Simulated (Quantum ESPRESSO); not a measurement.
# Li2CoCl4: parallel and opposed starts, part 2 of 3

Does Li2CoCl4 prefer parallel or opposed moments, or none?

Quantum ESPRESSO 7.5; PBE with U = 3.5 eV on Co d (ortho-atomic projectors); plane waves with GBRV 1.5 PBE potentials, no spin-orbit coupling.

So far, absolute magnetization (μB): step 2 (run 1 (ferro +)) 3.05.

### Step 3. Run 2, typed as antiferro q=(0,0,1/2) +−

This order needs a doubled cell of 14 atoms. The wavevector q is in fractions of the reciprocal vectors of the crystal's primitive cell, as the cells of these inputs are built from it; moments change sign between cells as cos(2π q·R).

File pw.in:

```
&CONTROL
  calculation = 'scf'
  prefix = 'pwscf'
  outdir = './tmp'
  pseudo_dir = './pseudo'
  disk_io = 'nowf'
/
&SYSTEM
  ibrav = 0
  celldm(1) = 8
  nat = 14
  ntyp = 4
  ecutwfc = 40
  ecutrho = 280
  nbnd = 68
  occupations = 'smearing'
  smearing = 'fd'
  degauss = 0.00367493
  nspin = 2
  starting_magnetization(1) = 0
  starting_magnetization(2) = 0.1765
  starting_magnetization(3) = -0.1765
  starting_magnetization(4) = 0
/
&ELECTRONS
  conv_thr = 2.8d-08
  electron_maxstep = 150
  mixing_beta = 0.3
/
ATOMIC_SPECIES
Li      6.9400 li_pbe_v1.4.uspp.F.UPF
Co1    58.9332 co_pbe_v1.2.uspp.F.UPF
Co2    58.9332 co_pbe_v1.2.uspp.F.UPF
Cl     35.4500 cl_pbe_v1.4.uspp.F.UPF
CELL_PARAMETERS alat
   0.8549172341114   -1.1611346323881    0.0000000000000
   0.8549172341114    1.1611346323881    0.0000000000000
   0.0000000000000    0.0000000000000    1.6957835702500
ATOMIC_POSITIONS crystal
Li      0.5000000000    0.0000000000    0.2500000000
Li      0.5000000000    0.0000000000    0.7500000000
Li      0.0000000000    0.5000000000    0.2500000000
Li      0.0000000000    0.5000000000    0.7500000000
Co1     0.0000000000    0.0000000000    0.0000000000
Co2     0.0000000000    0.0000000000    0.5000000000
Cl      0.7713001700    0.7713001700    0.2500000000
Cl      0.7713001700    0.7713001700    0.7500000000
Cl      0.7664696000    0.2335304000    0.0000000000
Cl      0.7664696000    0.2335304000    0.5000000000
Cl      0.2286998300    0.2286998300    0.2500000000
Cl      0.2286998300    0.2286998300    0.7500000000
Cl      0.2335304000    0.7664696000    0.0000000000
Cl      0.2335304000    0.7664696000    0.5000000000
K_POINTS automatic
6 6 3 0 0 0
HUBBARD {ortho-atomic}
U Co1-3d 3.5000
U Co2-3d 3.5000
```

Launch:

```
OMP_NUM_THREADS=1 mpirun -n 4 pw.x -nk 4 -in pw.in > pw.out
```

Output:

```text
[banner, memory and clock lines left out]
Program PWSCF v.7.5 starts

     Message from routine setup:
     using ibrav=0 with symmetry is DISCOURAGED, use correct ibrav instead

     bravais-lattice index     =            0
     lattice parameter (alat)  =       8.0000  a.u.
     unit-cell volume          =    1723.7609 (a.u.)^3
     number of atoms/cell      =           14
     number of atomic types    =            4
     number of electrons       =       102.00
     number of Kohn-Sham states=           68
     kinetic-energy cutoff     =      40.0000  Ry
     charge density cutoff     =     280.0000  Ry
     scf convergence threshold =      2.8E-08
     mixing beta               =       0.3000
     number of iterations used =            8  plain     mixing
     Exchange-correlation=  SLA  PW   PBX  PBC
                           (   1   4   3   4   0   0   0)
     Hubbard projectors: ortho-atomic
     Hubbard parameters of DFT+U (Dudarev formulation) in eV:
     U(Co1-3d) =  3.5000
     U(Co2-3d) =  3.5000

     Internal variables: lda_plus_u =T, lda_plus_u_kind = 0

     Internal variables: orbital_resolved =F, hub_pot_fix =F, apply_U = F

     celldm(1)=   8.000000  celldm(2)=   0.000000  celldm(3)=   0.000000
     celldm(4)=   0.000000  celldm(5)=   0.000000  celldm(6)=   0.000000

     crystal axes: (cart. coord. in units of alat)
               a(1) = (   0.854917  -1.161135   0.000000 )
               a(2) = (   0.854917   1.161135   0.000000 )
               a(3) = (   0.000000   0.000000   1.695784 )

     reciprocal axes: (cart. coord. in units 2 pi/alat)
               b(1) = (  0.584852 -0.430613  0.000000 )
               b(2) = (  0.584852  0.430613 -0.000000 )
               b(3) = ( -0.000000  0.000000  0.589698 )

     PseudoPot. # 1 for Li read from file:
     li_pbe_v1.4.uspp.F.UPF
     Pseudo is Ultrasoft, Zval =  3.0

     PseudoPot. # 2 for Co read from file:
     co_pbe_v1.2.uspp.F.UPF
     Pseudo is Ultrasoft + core correction, Zval = 17.0

     PseudoPot. # 3 for Co read from file:
     co_pbe_v1.2.uspp.F.UPF
     Pseudo is Ultrasoft + core correction, Zval = 17.0

     PseudoPot. # 4 for Cl read from file:
     cl_pbe_v1.4.uspp.F.UPF
     Pseudo is Ultrasoft + core correction, Zval =  7.0

     atomic species   valence    mass     pseudopotential
     Li                3.00     6.94000     Li( 1.00)
     Co1              17.00    58.93320     Co( 1.00)
     Co2              17.00    58.93320     Co( 1.00)
     Cl                7.00    35.45000     Cl( 1.00)

     Starting magnetic structure
     atomic species   magnetization
     Li              0.000
     Co1             0.176
     Co2            -0.176
     Cl              0.000

      8 Sym. Ops., with inversion, found

   Cartesian axes

     site n.     atom                  positions (alat units)
         1        Li     tau(   1) = (   0.4274586  -0.5805673   0.4239459  )
         2        Li     tau(   2) = (   0.4274586  -0.5805673   1.2718377  )
         3        Li     tau(   3) = (   0.4274586   0.5805673   0.4239459  )
         4        Li     tau(   4) = (   0.4274586   0.5805673   1.2718377  )
         5        Co1    tau(   5) = (   0.0000000   0.0000000   0.0000000  )
         6        Co2    tau(   6) = (   0.0000000   0.0000000   0.8478918  )
         7        Cl     tau(   7) = (   1.3187956  -0.0000000   0.4239459  )
         8        Cl     tau(   8) = (   1.3187956  -0.0000000   1.2718377  )
         9        Cl     tau(   9) = (   0.8549172  -0.6188142   0.0000000  )
        10        Cl     tau(  10) = (   0.8549172  -0.6188142   0.8478918  )
        11        Cl     tau(  11) = (   0.3910389  -0.0000000   0.4239459  )
        12        Cl     tau(  12) = (   0.3910389  -0.0000000   1.2718377  )
        13        Cl     tau(  13) = (   0.8549172   0.6188142   0.0000000  )
        14        Cl     tau(  14) = (   0.8549172   0.6188142   0.8478918  )

     number of k points=    26  Fermi-Dirac smearing, width (Ry)=  0.0037
                       cart. coord. in units 2pi/alat
        k(    1) = (   0.0000000   0.0000000   0.0000000), wk =   0.0092593
        k(    2) = (   0.0000000   0.0000000   0.1965660), wk =   0.0185185
        k(    3) = (   0.0974753   0.0717689   0.0000000), wk =   0.0370370
        k(    4) = (   0.0974753   0.0717689   0.1965660), wk =   0.0740741
        k(    5) = (   0.1949506   0.1435378   0.0000000), wk =   0.0370370
        [... 21 further k-points ...]

     Dense  grid:   136341 G-vectors     FFT dimensions: (  64,  64,  75)

     Smooth grid:    58889 G-vectors     FFT dimensions: (  48,  48,  60)

     Check: negative core charge=   -0.000010
     Generating pointlists ...
     new r_m :   0.2400 (alat units)  1.9196 (a.u.) for type    1
     new r_m :   0.2237 (alat units)  1.7897 (a.u.) for type    2
     new r_m :   0.2237 (alat units)  1.7897 (a.u.) for type    3
     new r_m :   0.2237 (alat units)  1.7897 (a.u.) for type    4

     Initial potential from superposition of free atoms

     starting charge      98.1970, renormalised to     102.0000

     negative rho (up, down):  6.297E-02 6.296E-02

     STARTING HUBBARD OCCUPATIONS:

     =================== HUBBARD OCCUPATIONS ===================
     ------------------------ ATOM    5 ------------------------
     Tr[ns(  5)] (up, down, total) =   5.00000  2.00000  7.00000
     Atomic magnetic moment for atom   5 =   3.00000
     [... lines left out ...]
     ------------------------ ATOM    6 ------------------------
     Tr[ns(  6)] (up, down, total) =   2.00000  5.00000  7.00000
     Atomic magnetic moment for atom   6 =  -3.00000
     [... lines left out ...]
     Number of occupied Hubbard levels =   14.0000

     Atomic wfc used for Hubbard projectors are orthogonalized

     Starting wfcs are   78 randomized atomic wfcs

     Self-consistent Calculation

     iteration #  1     ecut=    40.00 Ry     beta= 0.30
     Davidson diagonalization with overlap
     ethr =  1.00E-02,  avg # of iterations =  5.8

     =================== HUBBARD OCCUPATIONS ===================
     ------------------------ ATOM    5 ------------------------
     Tr[ns(  5)] (up, down, total) =   4.57554  0.40598  4.98152
     Atomic magnetic moment for atom   5 =   4.16956
     [... lines left out ...]
     ------------------------ ATOM    6 ------------------------
     Tr[ns(  6)] (up, down, total) =   0.40603  4.57498  4.98101
     Atomic magnetic moment for atom   6 =  -4.16895
     [... lines left out ...]
     Number of occupied Hubbard levels =    9.9625

     negative rho (up, down):  6.246E-02 6.247E-02

     total energy              =    -916.02252169 Ry
     estimated scf accuracy    <      16.66983522 Ry

     total magnetization       =     0.00 Bohr mag/cell
     absolute magnetization    =     8.78 Bohr mag/cell

     iteration #  2     ecut=    40.00 Ry     beta= 0.30
     Davidson diagonalization with overlap
     ethr =  1.00E-02,  avg # of iterations =  4.0

     negative rho (up, down):  6.141E-02 6.140E-02

     total energy              =    -919.53003168 Ry
     estimated scf accuracy    <      27.88620862 Ry

     total magnetization       =     0.00 Bohr mag/cell
     absolute magnetization    =     1.14 Bohr mag/cell

     [... further iterations left out ...]

     iteration # 13     ecut=    40.00 Ry     beta= 0.30
     Davidson diagonalization with overlap
     ethr =  4.75E-09,  avg # of iterations =  4.3

     negative rho (up, down):  5.811E-02 5.811E-02

     total energy              =    -922.35960194 Ry
     estimated scf accuracy    <       0.00000103 Ry

     total magnetization       =    -0.00 Bohr mag/cell
     absolute magnetization    =     5.78 Bohr mag/cell

     iteration # 14     ecut=    40.00 Ry     beta= 0.30
     Davidson diagonalization with overlap
     ethr =  1.01E-09,  avg # of iterations =  3.3

     negative rho (up, down):  5.811E-02 5.810E-02

     Magnetic moment per site  (integrated on atomic sphere of radius R)
     atom   1 (R=0.240)  charge=  2.2607  magn=  0.0000
     atom   2 (R=0.240)  charge=  2.2607  magn=  0.0000
     atom   3 (R=0.240)  charge=  2.2607  magn=  0.0000
     atom   4 (R=0.240)  charge=  2.2607  magn=  0.0000
     atom   5 (R=0.224)  charge= 14.9206  magn=  2.5605
     atom   6 (R=0.224)  charge= 14.9210  magn= -2.5605
     atom   7 (R=0.224)  charge=  4.9833  magn= -0.0000
     atom   8 (R=0.224)  charge=  4.9833  magn= -0.0000
     atom   9 (R=0.224)  charge=  4.9993  magn=  0.0271
     atom  10 (R=0.224)  charge=  4.9997  magn= -0.0271
     atom  11 (R=0.224)  charge=  4.9833  magn= -0.0000
     atom  12 (R=0.224)  charge=  4.9833  magn= -0.0000
     atom  13 (R=0.224)  charge=  4.9993  magn=  0.0271
     atom  14 (R=0.224)  charge=  4.9997  magn= -0.0271

     End of self-consistent calculation

     =================== HUBBARD OCCUPATIONS ===================
     ------------------------ ATOM    5 ------------------------
     Tr[ns(  5)] (up, down, total) =   4.97528  2.35964  7.33492
     Atomic magnetic moment for atom   5 =   2.61564
     [... lines left out ...]
     ------------------------ ATOM    6 ------------------------
     Tr[ns(  6)] (up, down, total) =   2.35970  4.97528  7.33498
     Atomic magnetic moment for atom   6 =  -2.61558
     [... lines left out ...]
     Number of occupied Hubbard levels =   14.6699

     [... lines left out ...]
     the Fermi energy is     4.9043 ev

!    total energy              =    -922.35960232 Ry
     estimated scf accuracy    <       0.00000002 Ry
     smearing contrib. (-TS)   =      -0.00000000 Ry
     internal energy E=F+TS    =    -922.35960232 Ry

     The total energy is F=E-TS. E is the sum of the following terms:
     one-electron contribution =    -732.14466553 Ry
     hartree contribution      =     395.18057032 Ry
     xc contribution           =    -155.18505969 Ry
     ewald contribution        =    -430.30675014 Ry
     Hubbard energy            =       0.09630272 Ry

     total magnetization       =    -0.00 Bohr mag/cell
     absolute magnetization    =     5.78 Bohr mag/cell

     convergence has been achieved in  14 iterations
```

It took 4.4 min on 4 MPI ranks of Arm Neoverse V1, shared host; peak memory 1.6 GiB.

Spin moment in the atom's sphere by atom:

```csv
atom,spin moment in the atom's sphere (μB)
Li1,0.00
Li2,0.00
Li3,0.00
Li4,0.00
Co5,2.56
Co6,-2.56
Cl7,0.00
Cl8,0.00
Cl9,0.03
Cl10,-0.03
Cl11,0.00
Cl12,0.00
Cl13,0.03
Cl14,-0.03
```

This step gave:

```
smearing term TS       : 1.45e-10 eV
magnetization          : 0 μB
absolute magnetization : 5.781 μB
final state            : antiferromagnetic
```

### Step 4. Run 3 (antiferro q=(0,1/2,1/2) +−)

This order needs a doubled cell of 14 atoms.

File pw.in:

```
&CONTROL
  calculation = 'scf'
  prefix = 'pwscf'
  outdir = './tmp'
  pseudo_dir = './pseudo'
  disk_io = 'nowf'
/
&SYSTEM
  ibrav = 0
  celldm(1) = 8
  nat = 14
  ntyp = 4
  ecutwfc = 40
  ecutrho = 280
  nbnd = 68
  occupations = 'smearing'
  smearing = 'fd'
  degauss = 0.00367493
  nspin = 2
  starting_magnetization(1) = 0
  starting_magnetization(2) = 0.1765
  starting_magnetization(3) = -0.1765
  starting_magnetization(4) = 0
/
&ELECTRONS
  conv_thr = 2.8d-08
  electron_maxstep = 150
  mixing_beta = 0.3
/
ATOMIC_SPECIES
Li      6.9400 li_pbe_v1.4.uspp.F.UPF
Co1    58.9332 co_pbe_v1.2.uspp.F.UPF
Co2    58.9332 co_pbe_v1.2.uspp.F.UPF
Cl     35.4500 cl_pbe_v1.4.uspp.F.UPF
CELL_PARAMETERS alat
   0.8549172341114   -1.1611346323881    0.0000000000000
   1.7098344682229    2.3222692647761    0.0000000000000
   0.8549172341114    1.1611346323881    0.8478917851250
ATOMIC_POSITIONS crystal
Li      0.5000000000    0.7500000000    0.5000000000
Li      0.5000000000    0.2500000000    0.5000000000
Li      0.0000000000    0.0000000000    0.5000000000
Li      0.0000000000    0.5000000000    0.5000000000
Co1     0.0000000000    0.0000000000    0.0000000000
Co2     0.0000000000    0.5000000000    0.0000000000
Cl      0.7713001700    0.1356500850    0.5000000000
Cl      0.7713001700    0.6356500850    0.5000000000
Cl      0.7664696000    0.1167652000    0.0000000000
Cl      0.7664696000    0.6167652000    0.0000000000
Cl      0.2286998300    0.8643499150    0.5000000000
Cl      0.2286998300    0.3643499150    0.5000000000
Cl      0.2335304000    0.3832348000    0.0000000000
Cl      0.2335304000    0.8832348000    0.0000000000
K_POINTS automatic
6 3 6 0 0 0
HUBBARD {ortho-atomic}
U Co1-3d 3.5000
U Co2-3d 3.5000
```

Output:

```text
     [... lines left out ...]
Program PWSCF v.7.5 starts
     [... lines left out ...]
     number of atoms/cell      =           14
     [... lines left out ...]
     number of electrons       =       102.00
     number of Kohn-Sham states=           68
     kinetic-energy cutoff     =      40.0000  Ry
     charge density cutoff     =     280.0000  Ry
     scf convergence threshold =      2.8E-08
     [... lines left out ...]
      4 Sym. Ops., with inversion, found
     [... lines left out ...]
     number of k points=    40  Fermi-Dirac smearing, width (Ry)=  0.0037
     [... lines left out ...]
     iteration # 23     ecut=    40.00 Ry     beta= 0.30
     [... lines left out ...]
     Magnetic moment per site  (integrated on atomic sphere of radius R)
     atom   1 (R=0.240)  charge=  2.2606  magn= -0.0000
     atom   2 (R=0.240)  charge=  2.2606  magn= -0.0000
     atom   3 (R=0.240)  charge=  2.2606  magn= -0.0000
     atom   4 (R=0.240)  charge=  2.2606  magn= -0.0000
     atom   5 (R=0.224)  charge= 14.9206  magn=  2.5612
     atom   6 (R=0.224)  charge= 14.9203  magn= -2.5612
     atom   7 (R=0.224)  charge=  4.9832  magn=  0.0000
     atom   8 (R=0.224)  charge=  4.9831  magn=  0.0000
     atom   9 (R=0.224)  charge=  4.9992  magn=  0.0283
     atom  10 (R=0.224)  charge=  4.9996  magn= -0.0283
     atom  11 (R=0.224)  charge=  4.9832  magn=  0.0000
     atom  12 (R=0.224)  charge=  4.9831  magn=  0.0000
     atom  13 (R=0.224)  charge=  4.9996  magn= -0.0283
     atom  14 (R=0.224)  charge=  4.9992  magn=  0.0283
     [... lines left out ...]
     Tr[ns(  5)] (up, down, total) =   4.97539  2.35922  7.33461
     [... lines left out ...]
     Tr[ns(  6)] (up, down, total) =   2.35919  4.97540  7.33459
     [... lines left out ...]
     the Fermi energy is     4.9043 ev
!    total energy              =    -922.35944411 Ry
     estimated scf accuracy    <       0.00000001 Ry
     smearing contrib. (-TS)   =      -0.00000000 Ry
     [... lines left out ...]
     total magnetization       =     0.00 Bohr mag/cell
     absolute magnetization    =     5.79 Bohr mag/cell
     convergence has been achieved in  23 iterations
```

Wall time 15 min (4 MPI ranks); peak memory 1.9 GiB.

Spin moment in the atom's sphere by atom:

```csv
atom,spin moment in the atom's sphere (μB)
Li1,0.00
Li2,0.00
Li3,0.00
Li4,0.00
Co5,2.56
Co6,-2.56
Cl7,0.00
Cl8,0.00
Cl9,0.03
Cl10,-0.03
Cl11,0.00
Cl12,0.00
Cl13,-0.03
Cl14,0.03
```

Read from the output:

| Quantity | Value |
| --- | --- |
| smearing term TS | 2.05e-10 eV |
| magnetization | 0 μB |
| absolute magnetization | 5.79 μB |
| final state | antiferromagnetic |

### Step 5. Start 4: antiferro q=(1/2,1/2,0) +−

The cell is doubled to 14 atoms to hold this order.

File pw.in:

```
&CONTROL
  calculation = 'scf'
  prefix = 'pwscf'
  outdir = './tmp'
  pseudo_dir = './pseudo'
  disk_io = 'nowf'
/
&SYSTEM
  ibrav = 0
  celldm(1) = 8
  nat = 14
  ntyp = 4
  ecutwfc = 40
  ecutrho = 280
  nbnd = 68
  occupations = 'smearing'
  smearing = 'fd'
  degauss = 0.00367493
  nspin = 2
  starting_magnetization(1) = 0
  starting_magnetization(2) = 0.1765
  starting_magnetization(3) = -0.1765
  starting_magnetization(4) = 0
/
&ELECTRONS
  conv_thr = 2.8d-08
  electron_maxstep = 150
  mixing_beta = 0.3
/
ATOMIC_SPECIES
Li      6.9400 li_pbe_v1.4.uspp.F.UPF
Co1    58.9332 co_pbe_v1.2.uspp.F.UPF
Co2    58.9332 co_pbe_v1.2.uspp.F.UPF
Cl     35.4500 cl_pbe_v1.4.uspp.F.UPF
CELL_PARAMETERS alat
   1.7098344682229   -2.3222692647761    0.0000000000000
   1.7098344682229    0.0000000000000    0.0000000000000
   0.0000000000000    0.0000000000000    0.8478917851250
ATOMIC_POSITIONS crystal
Li      0.2500000000    0.0000000000    0.5000000000
Li      0.7500000000    0.0000000000    0.5000000000
Li      0.7500000000    0.5000000000    0.5000000000
Li      0.2500000000    0.5000000000    0.5000000000
Co1     0.0000000000    0.0000000000    0.0000000000
Co2     0.5000000000    0.0000000000    0.0000000000
Cl      0.0000000000    0.7713001700    0.5000000000
Cl      0.5000000000    0.7713001700    0.5000000000
Cl      0.2664696000    0.2335304000    0.0000000000
Cl      0.7664696000    0.2335304000    0.0000000000
Cl      0.0000000000    0.2286998300    0.5000000000
Cl      0.5000000000    0.2286998300    0.5000000000
Cl      0.7335304000    0.7664696000    0.0000000000
Cl      0.2335304000    0.7664696000    0.0000000000
K_POINTS automatic
3 6 6 0 0 0
HUBBARD {ortho-atomic}
U Co1-3d 3.5000
U Co2-3d 3.5000
```

Output:

```text
     [... lines left out ...]
Program PWSCF v.7.5 starts
     [... lines left out ...]
     number of atoms/cell      =           14
     [... lines left out ...]
     number of electrons       =       102.00
     number of Kohn-Sham states=           68
     kinetic-energy cutoff     =      40.0000  Ry
     charge density cutoff     =     280.0000  Ry
     scf convergence threshold =      2.8E-08
     [... lines left out ...]
      8 Sym. Ops., with inversion, found
     [... lines left out ...]
     number of k points=    32  Fermi-Dirac smearing, width (Ry)=  0.0037
     [... lines left out ...]
     iteration # 28     ecut=    40.00 Ry     beta= 0.30
     [... lines left out ...]
     Magnetic moment per site  (integrated on atomic sphere of radius R)
     atom   1 (R=0.240)  charge=  2.2596  magn= -0.0000
     atom   2 (R=0.240)  charge=  2.2596  magn= -0.0000
     atom   3 (R=0.240)  charge=  2.2594  magn= -0.0000
     atom   4 (R=0.240)  charge=  2.2594  magn= -0.0000
     atom   5 (R=0.224)  charge= 14.9276  magn=  2.5535
     atom   6 (R=0.224)  charge= 14.9278  magn= -2.5534
     atom   7 (R=0.224)  charge=  4.9805  magn=  0.0933
     atom   8 (R=0.224)  charge=  4.9808  magn= -0.0933
     atom   9 (R=0.224)  charge=  4.9962  magn= -0.0427
     atom  10 (R=0.224)  charge=  4.9964  magn=  0.0427
     atom  11 (R=0.224)  charge=  4.9805  magn=  0.0933
     atom  12 (R=0.224)  charge=  4.9808  magn= -0.0933
     atom  13 (R=0.224)  charge=  4.9962  magn= -0.0427
     atom  14 (R=0.224)  charge=  4.9964  magn=  0.0427
     [... lines left out ...]
     Tr[ns(  5)] (up, down, total) =   4.97758  2.38794  7.36551
     [... lines left out ...]
     Tr[ns(  6)] (up, down, total) =   2.38802  4.97758  7.36560
     [... lines left out ...]
     the Fermi energy is     4.4869 ev
!    total energy              =    -922.26270708 Ry
     estimated scf accuracy    <          5.7E-09 Ry
     smearing contrib. (-TS)   =      -0.00518601 Ry
     [... lines left out ...]
     total magnetization       =     0.00 Bohr mag/cell
     absolute magnetization    =     6.05 Bohr mag/cell
     convergence has been achieved in  28 iterations
```

Elapsed: 9.6 min, on 4 MPI ranks; peak memory 1.7 GiB.

Read from the output:

```yaml
smearing_term_ts: 0.07056 eV
magnetization: 0 μB
absolute_magnetization: 6.052 μB
final_state: antiferromagnetic
largest_moment: 2.554 μB
```

[end of part 2 of 3]

[Logs and program files are shortened in this print: banners, set-up blocks, solver, clock and traceback lines can be left out without a mark of their own.]

[Logs are printed without paths, hosts, clocks, repeated set-up lines and the standing remarks that a program may print on its own settings, such as how far it seeks lower states.]

[Hosts, paths, dates, database ids (printed as entryN), source tags and the programs' standing remarks are cut or masked in the printed files.]

[Where a cell is said to come from a database of computed structures, the database is the Materials Project.]
